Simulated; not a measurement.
# Meshes and cutoff for the phonons of BeSe (F-43m), part 2 of 3

Wanted: convergence of the phonons of BeSe (F-43m) against cost.

DFT LDA, scalar-relativistic, plane waves, PAW; PAW set soft_1.

So far, highest frequency on the path or at a solved wavevector (cm⁻¹): step 3 (phonons on a q mesh) 622; step 4 (q mesh 2×2×2) 622. The relaxed cell has a = 5.081 Å (conventional setting).

The database entry behind the starting cell differs from later determinations by our own check (about 1.3 % short), so it need not match the best structure at ambient conditions.

## Step 7: The series together

Times are for 4 threads of AMD EPYC 7R13 (Zen 3), shared host. Results by setting:

```csv
no.,q mesh,k-mesh,mean frequency (cm⁻¹),zero-point energy per atom (meV),lowest frequency on the path (cm⁻¹),time,memory (GiB)
1,2×2×2,12×12×12,338.7,62.98,0,20 s,0.82
2,3×3×3,12×12×12,336.6,62.61,0,49 s,1.2
3,6×6×6,12×12×12,336.5,62.57,0,5.4 min,1.9
```

The runs together. The phonon density of states by wavenumber; read off at these points; values in 1/cm⁻¹/cell:

```
wavenumber (cm⁻¹)  2×2×2, 12×12×12  3×3×3, 12×12×12  6×6×6, 12×12×12
             25.0           6.0e-4           4.5e-4           3.5e-4
             50.0          0.00273          0.00214          0.00164
             75.0          0.00736          0.00592          0.00477
            100.0           0.0221           0.0172           0.0178
            125.0           0.0267           0.0272           0.0275
            137.5           0.0273           0.0293           0.0338
            150.0           0.0185           0.0210           0.0219
            175.0          0.00948           0.0164           0.0180
            200.0           0.0185           0.0248            0.033
            207.5           0.0515           0.0404           0.0330
            225.0          0.00153          0.00328          0.00123
            250.0                0                0                0
            275.0                0                0                0
            300.0                0                0                0
            325.0                0                0                0
            350.0                0                0                0
            375.0                0                0                0
            400.0                0                0                0
            425.0                0                0                0
            450.0                0                0                0
            475.0           3.6e-4           0.0190          0.00166
            500.0           0.0383           0.0385           0.0481
            512.5           0.0623            0.074           0.0803
            525.0           0.0206          0.00495           5.6e-4
            550.0           8.1e-4          0.00884           0.0159
            575.0           0.0276           0.0201           0.0251
            582.5           0.0341           0.0250           0.0190
            600.0          0.00947          0.00829          0.00516
```

The runs together, line C_V. The C_V by temperature; values in J/mol-atom/K:

| temperature (K) | 2×2×2, 12×12×12 | 3×3×3, 12×12×12 | 6×6×6, 12×12×12 |
| --- | --- | --- | --- |
| 0 | 0 | 0 | 0 |
| 50 | 4.03 | 3.81 | 3.71 |
| 100 | 9.10 | 9.00 | 8.97 |
| 150 | 12.6 | 12.6 | 12.6 |
| 200 | 15.5 | 15.6 | 15.6 |
| 250 | 17.7 | 17.8 | 17.8 |
| 300 | 19.4 | 19.5 | 19.5 |
| 350 | 20.6 | 20.6 | 20.7 |
| 400 | 21.4 | 21.5 | 21.5 |
| 450 | 22.1 | 22.1 | 22.1 |
| 500 | 22.6 | 22.6 | 22.6 |
| 550 | 22.9 | 23.0 | 23.0 |
| 600 | 23.2 | 23.3 | 23.3 |
| 650 | 23.5 | 23.5 | 23.5 |
| 700 | 23.7 | 23.7 | 23.7 |
| 750 | 23.8 | 23.8 | 23.8 |
| 800 | 24.0 | 24.0 | 24.0 |
| 850 | 24.1 | 24.1 | 24.1 |
| 900 | 24.2 | 24.2 | 24.2 |
| 950 | 24.2 | 24.2 | 24.2 |
| 1000 | 24.3 | 24.3 | 24.3 |

## Step 8: Another k mesh, k-mesh 4×4×4, q mesh 2×2×2

The k mesh is changed to 4×4×4 on a small fixed q mesh, to find the coarsest that serves.

Contents of input.yaml:

```yaml
crystal:
  lattice:
    - [0.0, 2.5406215856, 2.5406215856]
    - [2.5406215856, 0.0, 2.5406215856]
    - [2.5406215856, 2.5406215856, 0.0]
  atoms:
    - { symbol: Be, position: [0.0, 0.0, 0.0] }
    - { symbol: Se, position: [0.25, 0.25, 0.25] }
kpoints:
  mp_grid: { grid: [4, 4, 4] }
hamiltonian:
  xc: lda
  pseudopotentials: { kind: paw, paw: { folder: soft_1 }, xc_functional: pbe }
scf:
  occupations: { method: fixed }
output:
  eigenvalues: true
phonons:
  method: dfpt
  dielectric: true
  rigid_motions: translations
  qmesh: [2, 2, 2]
  temperatures: { t_max: 1000, t_step: 50 }
  qpath:
    path:
      - [[0.0, 0.0, 0.0], [-0.5, -0.5, 0.0], [-0.375, -0.375, 0.25]]
      - [[-0.375, 0.0, 0.375], [0.0, 0.0, 0.0], [0.0, 0.0, 0.5], [-0.5, -0.25, 0.25], [-0.5, -0.5, 0.0]]
    npoints: 10
```

Command:

```
> dft run input.yaml --threads 4 --pin off --max-ram 10240MiB --backend cpu --events-out ev --progress --plain --runs-dir out
```

Numbers of over 12 decimals in the logs are rounded to 6 here.

The log of the run:

```text
[...]
Crystal: 2 atoms, lattice volume = 32.798 Å³
Basis set: ecut = 420 eV, 645 PW (Γ), exchange–correlation on 50×50×50 points (8 copies of the dense FFT grid, shifted against one another)
Bands: 13, of which v1, the nominal top of the filled ones, is band 9 counted from 1 (8 counted from 0)
Symmetry: 24 space group operations
k-points: 18 of 64 (irreducible under 4 space group operations, time reversal used)
[...]
SCF iter   1: F=—  HF=-5473.268346 eV  |F-HF|=—  |Δ(HF+E_count)|=         —  Δρ=3.99e-2  dr2=5.35e-1  ethr=3.10e-3  ⟨swp⟩=4.9  Hψ=1217  notcnv=0  defer=29
[...]
SCF iter   8: F=-5473.072488 eV  HF=-5473.072488 eV  |F-HF|=9.09e-13  |Δ(HF+E_count)|=  3.21e-10  Δρ=1.35e-7  dr2=3.47e-12  ethr=1.00e-12  ⟨swp⟩=6.8  Hψ=1322  notcnv=0
SCF 1 converged in 8 iterations: F = -5473.072488 eV  dr2 = 3.47e-12
[...]
DFPT response loops at Γ: preconditioner auto → none (the input reference at scf.mixing.eps_inf says where Resta's filter doesn't serve); β = 0.50; Broyden in place of MSR1
── the response to a field inside a basis, on 6×6×6 k-points: an SCF that follows is theirs, and a resumed run solves both again ──
Bands: 10, of which v1, the nominal top of the filled ones, is band 9 counted from 1 (8 counted from 0)
k-points: 28 of 216 (irreducible under 6 space group operations, time reversal used)
[...]
Eigensolver: Dense (28 Hₖ)
SCF iter   1: F=—  HF=-5473.142285 eV  |F-HF|=—  |Δ(HF+E_count)|=         —  Δρ=1.31e-3  dr2=8.32e-4  ethr=1.00e-1
[...]
SCF iter   5: F=-5473.141994 eV  HF=-5473.141994 eV  |F-HF|=3.53e-10  |Δ(HF+E_count)|=   1.04e-8  Δρ=2.65e-6  dr2=9.77e-10  ethr=6.95e-10
SCF 1 converged in 5 iterations: F = -5473.141994 eV  dr2 = 9.77e-10
[...]
WARN: field response: ε∞ stands inside a basis, on 6×6×6 points; the force constants stand on the 4×4×4 k-mesh, whose period is 9.51 times the interband length at k = (0.0000, 0.0000, 0.0000), direct gap 4.425 eV, under 14: take them and everything formed from them as unconverged, and compare with a denser kpoints.mp_grid
[...]
SCF converged after 8 iterations
Free energy (F): -5473.072488 eV
[...]
Internal energy: -5473.072488 eV  (E = F + TS)
E sigma→0 (E₀):  -5473.072488 eV
Fermi energy:    6.932118 eV
[...]
--- Band table (eV; the first three rows and the last of 18) ---
  k-point 0: bands = [... 5 lower, -7.1481, 6.9321, 6.9321, 6.9321, 11.3573, 11.8671, 11.8671, 11.8671]
  k-point 1: bands = [... 5 lower, -6.5468, 3.3770, 6.2675, 6.2675, 11.4142, 12.7959, 12.7959, 15.3712]
  k-point 2: bands = [... 5 lower, -5.7203, 0.9650, 5.7958, 5.7958, 11.3054, 12.8356, 12.8356, 16.7986]
  k-point 17: bands = [... 5 lower, -5.1936, 2.4082, 2.8900, 3.4220, 12.9876, 14.0440, 14.1873, 15.1603]
--- Phonons (Γ-DFPT): 2 representative perturbations + reference, on 18 of 64 k-points (Σ response iterations 6) ---
  k mesh reduced under 4 symmetry operations, with k and −k counted as one. Each operation leaves every solved perturbation unchanged. A smaller set is not considered because the run solves the response to a homogeneous field
  ASR residual: 1.448e-4 → 0.000e0 eV/Å²; symmetrization residual: 5.996e-7 eV/Å²
  ASR residual per site (eV/Å²): 1.35e-6 1.45e-4
  Γ frequencies (cm⁻¹): 0.00 0.00 0.00 523.70 523.70 523.70
  ε∞ (high-frequency dielectric tensor):
        6.114185     0.000000     0.000000
        0.000000     6.114185     0.000000
        0.000000     0.000000     6.114185
  ε⁰ (static dielectric tensor: ions relaxed, cell fixed):
        7.604038    -0.000000     0.000000
       -0.000000     7.604038     0.000000
        0.000000     0.000000     7.604038
  ε⁰ − ε∞ (ionic part):
        1.489853    -0.000000     0.000000
       -0.000000     1.489853     0.000000
        0.000000     0.000000     1.489853
  softest optical mode at Γ: 523.70 cm⁻¹; the repairs (sum rule, projections) moved no ω² at Γ by more than (0.78 cm⁻¹)²
  Born effective charges Z* (e; rows j = field, columns β = displacement):
    site 0:
         1.48428   -0.00000    0.00000
        -0.00000    1.48428   -0.00000
         0.00000    0.00000    1.48428
    site 1:
        -1.48428    0.00000   -0.00000
         0.00000   -1.48428    0.00000
        -0.00000   -0.00000   -1.48428
  Z* charge neutrality: 2.055e-4 e pre-enforcement
  solved inside a basis spanned on kpoints, on 6×6×6 k-points, its susceptibility summed on 8×8×8: ε∞ is read to err by 1.7e-2, Z* by 1.7e-2 e (field_mesh: kpoints solves on kpoints); Z* is corrected for what the basis lacks
  optical modes at Γ without the LO–TO term, one row a degenerate level:
      ω (cm⁻¹)  modes    IR ((D/Å)²/amu)
        523.70      3            18.8504
  optical modes at Γ + LO–TO along q̂ = [1.0000, 0.0000, 0.0000]:
      ω (cm⁻¹)  modes    IR ((D/Å)²/amu)
        523.70      2            12.5669
        584.03      1             6.2835
  optical modes at Γ + LO–TO along q̂ = [0.0000, 1.0000, 0.0000]:
      ω (cm⁻¹)  modes    IR ((D/Å)²/amu)
        523.70      2            12.5669
        584.03      1             6.2835
  optical modes at Γ + LO–TO along q̂ = [0.0000, 0.0000, 1.0000]:
      ω (cm⁻¹)  modes    IR ((D/Å)²/amu)
        523.70      2            12.5669
        584.03      1             6.2835
--- Phonons (arbitrary-q DFPT): 3 irreducible q on the 2×2×2 mesh ---
[...]
interpolated dispersion: 63 rows × 6 modes
[...]
```

Wall time 5.1 s (4 threads of AMD EPYC 7R13 (Zen 3), shared host); peak memory 0.45 GiB; 16 s of CPU time.

The run finished; it serves as a test, and its numbers are not taken as the result.

## Step 9: Another k mesh, k-mesh 6×6×6, q mesh 2×2×2

The k mesh is changed to 6×6×6 on a small fixed q mesh, to find the coarsest that serves.

input.yaml: that of step 8 with these lines changed.

```diff
@@ -9,3 +9,3 @@
 kpoints:
-  mp_grid: { grid: [4, 4, 4] }
+  mp_grid: { grid: [6, 6, 6] }
 hamiltonian:
```

The log of the run:

```text
[...]
Crystal: 2 atoms, lattice volume = 32.798 Å³
Basis set: ecut = 420 eV, 645 PW (Γ), exchange–correlation on 50×50×50 points (8 copies of the dense FFT grid, shifted against one another)
Bands: 13, of which v1, the nominal top of the filled ones, is band 9 counted from 1 (8 counted from 0)
Symmetry: 24 space group operations
k-points: 46 of 216 (irreducible under 4 space group operations, time reversal used)
[...]
SCF iter   1: F=—  HF=-5473.325961 eV  |F-HF|=—  |Δ(HF+E_count)|=         —  Δρ=3.94e-2  dr2=5.15e-1  ethr=3.10e-3  ⟨swp⟩=4.8  Hψ=3110  notcnv=0  defer=71
[...]
SCF iter   8: F=-5473.137825 eV  HF=-5473.137825 eV  |F-HF|=4.55e-12  |Δ(HF+E_count)|=  4.10e-10  Δρ=2.17e-7  dr2=9.49e-12  ethr=1.00e-12  ⟨swp⟩=7.0  Hψ=3310  notcnv=0
SCF 1 converged in 8 iterations: F = -5473.137825 eV  dr2 = 9.49e-12
[...]
Bands: 10, of which v1, the nominal top of the filled ones, is band 9 counted from 1 (8 counted from 0)
k-points: 28 of 216 (irreducible under 6 space group operations, time reversal used)
[...]
Eigensolver: Dense (28 Hₖ)
SCF iter   1: F=—  HF=-5473.141884 eV  |F-HF|=—  |Δ(HF+E_count)|=         —  Δρ=1.90e-4  dr2=1.04e-5  ethr=1.00e-1
[...]
SCF iter   4: F=-5473.141881 eV  HF=-5473.141881 eV  |F-HF|=4.91e-11  |Δ(HF+E_count)|=   9.33e-9  Δρ=2.00e-6  dr2=6.28e-10  ethr=7.83e-10
SCF 1 converged in 4 iterations: F = -5473.141881 eV  dr2 = 6.28e-10
[...]
SCF converged after 8 iterations
Free energy (F): -5473.137825 eV
[...]
Internal energy: -5473.137825 eV  (E = F + TS)
E sigma→0 (E₀):  -5473.137825 eV
Fermi energy:    6.909645 eV
[...]
--- Band table (eV; the first three rows and the last of 46) ---
  k-point 0: bands = [... 5 lower, -7.1700, 6.9096, 6.9096, 6.9096, 11.3450, 11.8609, 11.8609, 11.8609]
  k-point 1: bands = [... 5 lower, -6.8888, 4.8060, 6.5434, 6.5434, 11.4564, 12.4405, 12.4405, 13.9009]
  k-point 2: bands = [... 5 lower, -6.1985, 2.1245, 5.9956, 5.9956, 11.3509, 12.8997, 12.8997, 16.3760]
  k-point 45: bands = [... 5 lower, -5.3669, 1.8491, 3.2566, 4.3660, 12.5033, 13.0172, 15.7486, 16.0248]
[...]
ASR residual: 2.142e-4 → 0.000e0 eV/Å²; symmetrization residual: 5.273e-7 eV/Å²
  ASR residual per site (eV/Å²): 1.50e-5 2.14e-4
  Γ frequencies (cm⁻¹): 0.00 0.00 0.00 522.27 522.27 522.27
  ε∞ (high-frequency dielectric tensor):
        6.114139     0.000000    -0.000000
        0.000000     6.114139     0.000000
       -0.000000     0.000000     6.114139
  ε⁰ (static dielectric tensor: ions relaxed, cell fixed):
        7.612255    -0.000000    -0.000000
       -0.000000     7.612255     0.000000
       -0.000000     0.000000     7.612255
  ε⁰ − ε∞ (ionic part):
        1.498116    -0.000000     0.000000
       -0.000000     1.498116     0.000000
        0.000000     0.000000     1.498116
[...]
Born effective charges Z* (e; rows j = field, columns β = displacement):
    site 0:
         1.48432   -0.00000    0.00000
        -0.00000    1.48432   -0.00000
         0.00000   -0.00000    1.48432
    site 1:
        -1.48432    0.00000   -0.00000
         0.00000   -1.48432    0.00000
        -0.00000    0.00000   -1.48432
  Z* charge neutrality: 1.139e-4 e pre-enforcement
[...]
optical modes at Γ without the LO–TO term, one row a degenerate level:
      ω (cm⁻¹)  modes    IR ((D/Å)²/amu)
        522.27      3            18.8512
  optical modes at Γ + LO–TO along q̂ = [1.0000, 0.0000, 0.0000]:
      ω (cm⁻¹)  modes    IR ((D/Å)²/amu)
        522.27      2            12.5675
        582.75      1             6.2837
  optical modes at Γ + LO–TO along q̂ = [0.0000, 1.0000, 0.0000]:
      ω (cm⁻¹)  modes    IR ((D/Å)²/amu)
        522.27      2            12.5675
        582.75      1             6.2837
  optical modes at Γ + LO–TO along q̂ = [0.0000, 0.0000, 1.0000]:
      ω (cm⁻¹)  modes    IR ((D/Å)²/amu)
        522.27      2            12.5675
        582.75      1             6.2837
--- Phonons (arbitrary-q DFPT): 3 irreducible q on the 2×2×2 mesh ---
[...]
interpolated dispersion: 63 rows × 6 modes
[...]
```

Run time: 7.1 s. Hardware: 4 threads; peak memory 0.52 GiB.

The run finished; it serves as a test, and its numbers are not taken as the result.

## Step 10: Another k mesh, k-mesh 8×8×8, q mesh 2×2×2

The k mesh is changed to 8×8×8 on a small fixed q mesh, to find the coarsest that serves.

input.yaml: that of step 9 with these lines changed.

```diff
@@ -9,3 +9,3 @@
 kpoints:
-  mp_grid: { grid: [6, 6, 6] }
+  mp_grid: { grid: [8, 8, 8] }
 hamiltonian:
```

The log of the run:

```text
[...]
Crystal: 2 atoms, lattice volume = 32.798 Å³
Basis set: ecut = 420 eV, 645 PW (Γ), exchange–correlation on 50×50×50 points (8 copies of the dense FFT grid, shifted against one another)
Bands: 13, of which v1, the nominal top of the filled ones, is band 9 counted from 1 (8 counted from 0)
Symmetry: 24 space group operations
k-points: 95 of 512 (irreducible under 4 space group operations, time reversal used)
[...]
optical modes at Γ + LO–TO along q̂ = [0.0000, 1.0000, 0.0000]:
      ω (cm⁻¹)  modes    IR ((D/Å)²/amu)
        522.04      2            12.5643
        582.53      1             6.2821
  optical modes at Γ + LO–TO along q̂ = [0.0000, 0.0000, 1.0000]:
      ω (cm⁻¹)  modes    IR ((D/Å)²/amu)
        522.04      2            12.5643
        582.53      1             6.2821
--- Phonons (arbitrary-q DFPT): 3 irreducible q on the 2×2×2 mesh ---
[...]
interpolated dispersion: 63 rows × 6 modes
[...]
[key lines of the parts left out:]
SCF converged after 8 iterations
Free energy (F): -5473.142299 eV
Fermi energy:    6.907269 eV
```

Run time: 12 s. Hardware: 4 threads; peak memory 0.57 GiB; 44 s of CPU time.

Frequencies (cm⁻¹) solved at each irreducible wavevector; negative means imaginary. Frequencies by wavevector, by row:

| q in reciprocal lattice units | star | mode 1 | mode 2 | mode 3 | mode 4 | mode 5 | mode 6 |
| --- | --- | --- | --- | --- | --- | --- | --- |
| 0 0 0 | 1 | 0 | 0 | 0 | 522 | 522 | 522 |
| 0 0 -0.5 | 4 | 99.2 | 99.2 | 222 | 510.2 | 510.2 | 579.9 |
| 0 -0.5 -0.5 | 3 | 139 | 139 | 223.5 | 479.2 | 479.2 | 622.1 |

The highest optical mode at the zone centre (no LO-TO term) is 522.0 cm⁻¹, +0.0 cm⁻¹ against the base run.

The log warns of the k mesh: “the force constants stand on the 8×8×8 k-mesh, whose period is 13.85 times the interband length at k = (0.0000, 0.0000, 0.0000), direct gap 4.436 eV, under 14: take them and everything formed from them as unconverged”.

## Step 11: Another k mesh, q mesh 2×2×2

The k mesh is changed to 12×12×12 on a small fixed q mesh, to find the coarsest that serves.

input.yaml: that of step 10 with these lines changed.

```diff
@@ -9,3 +9,3 @@
 kpoints:
-  mp_grid: { grid: [8, 8, 8] }
+  mp_grid: { grid: [12, 12, 12] }
 hamiltonian:
```

The log of the run:

```text
[...]
Crystal: 2 atoms, lattice volume = 32.798 Å³
Basis set: ecut = 420 eV, 645 PW (Γ), exchange–correlation on 50×50×50 points (8 copies of the dense FFT grid, shifted against one another)
Bands: 13, of which v1, the nominal top of the filled ones, is band 9 counted from 1 (8 counted from 0)
Symmetry: 24 space group operations
[...]
optical modes at Γ + LO–TO along q̂ = [0.0000, 1.0000, 0.0000]:
      ω (cm⁻¹)  modes    IR ((D/Å)²/amu)
        521.99      2            12.5646
        582.49      1             6.2823
  optical modes at Γ + LO–TO along q̂ = [0.0000, 0.0000, 1.0000]:
      ω (cm⁻¹)  modes    IR ((D/Å)²/amu)
        521.99      2            12.5646
        582.49      1             6.2823
--- Phonons (arbitrary-q DFPT): 3 irreducible q on the 2×2×2 mesh ---
[...]
interpolated dispersion: 63 rows × 6 modes
[...]
[key lines of the parts left out:]
SCF converged after 8 iterations
Free energy (F): -5473.142735 eV
Fermi energy:    6.906950 eV
```

Wall time 31 s (4 threads); peak memory 0.95 GiB; 1.9 min of CPU time.

Frequencies (cm⁻¹) solved at each irreducible wavevector; negative means imaginary. Frequencies by wavevector, by row:

| q in reciprocal lattice units | star | mode 1 | mode 2 | mode 3 | mode 4 | mode 5 | mode 6 |
| --- | --- | --- | --- | --- | --- | --- | --- |
| 0 0 0 | 1 | 0 | 0 | 0 | 522 | 522 | 522 |
| 0 0 -0.5 | 4 | 99.2 | 99.2 | 222 | 510.2 | 510.2 | 579.8 |
| 0 -0.5 -0.5 | 3 | 139.1 | 139.1 | 223.5 | 479.2 | 479.2 | 622 |

The highest optical mode at the zone centre (no LO-TO term) is 522.0 cm⁻¹, +0.0 cm⁻¹ against the base run.

## Step 12: Another k mesh, k-mesh 18×18×18, q mesh 2×2×2

The k mesh is changed to 18×18×18 on a small fixed q mesh, to find the coarsest that serves.

input.yaml: that of step 11 with these lines changed.

```diff
@@ -9,3 +9,3 @@
 kpoints:
-  mp_grid: { grid: [12, 12, 12] }
+  mp_grid: { grid: [18, 18, 18] }
 hamiltonian:
```

The log of the run:

```text
[...]
Crystal: 2 atoms, lattice volume = 32.798 Å³
Basis set: ecut = 420 eV, 645 PW (Γ), exchange–correlation on 50×50×50 points (8 copies of the dense FFT grid, shifted against one another)
Bands: 13, of which v1, the nominal top of the filled ones, is band 9 counted from 1 (8 counted from 0)
Symmetry: 24 space group operations
[...]
optical modes at Γ + LO–TO along q̂ = [0.0000, 1.0000, 0.0000]:
      ω (cm⁻¹)  modes    IR ((D/Å)²/amu)
        521.99      2            12.5655
        582.50      1             6.2828
  optical modes at Γ + LO–TO along q̂ = [0.0000, 0.0000, 1.0000]:
      ω (cm⁻¹)  modes    IR ((D/Å)²/amu)
        521.99      2            12.5655
        582.50      1             6.2828
--- Phonons (arbitrary-q DFPT): 3 irreducible q on the 2×2×2 mesh ---
[...]
interpolated dispersion: 63 rows × 6 modes
[...]
[key lines of the parts left out:]
SCF converged after 8 iterations
Free energy (F): -5473.142740 eV
Fermi energy:    6.906945 eV
```

The job ended after 73 s (4 threads; peak memory 2.1 GiB).

The highest optical mode at the zone centre (no LO-TO term) is 522.0 cm⁻¹, +0.0 cm⁻¹ against the base run.

[end of part 2 of 3]

[Logs are printed without paths, hosts, clocks, repeated set-up lines and the standing remarks that a program may print on its own settings, such as how far it seeks lower states.]

[Hosts, paths, dates, database ids (printed as entryN), source tags and the programs' standing remarks are cut or masked in the printed files.]
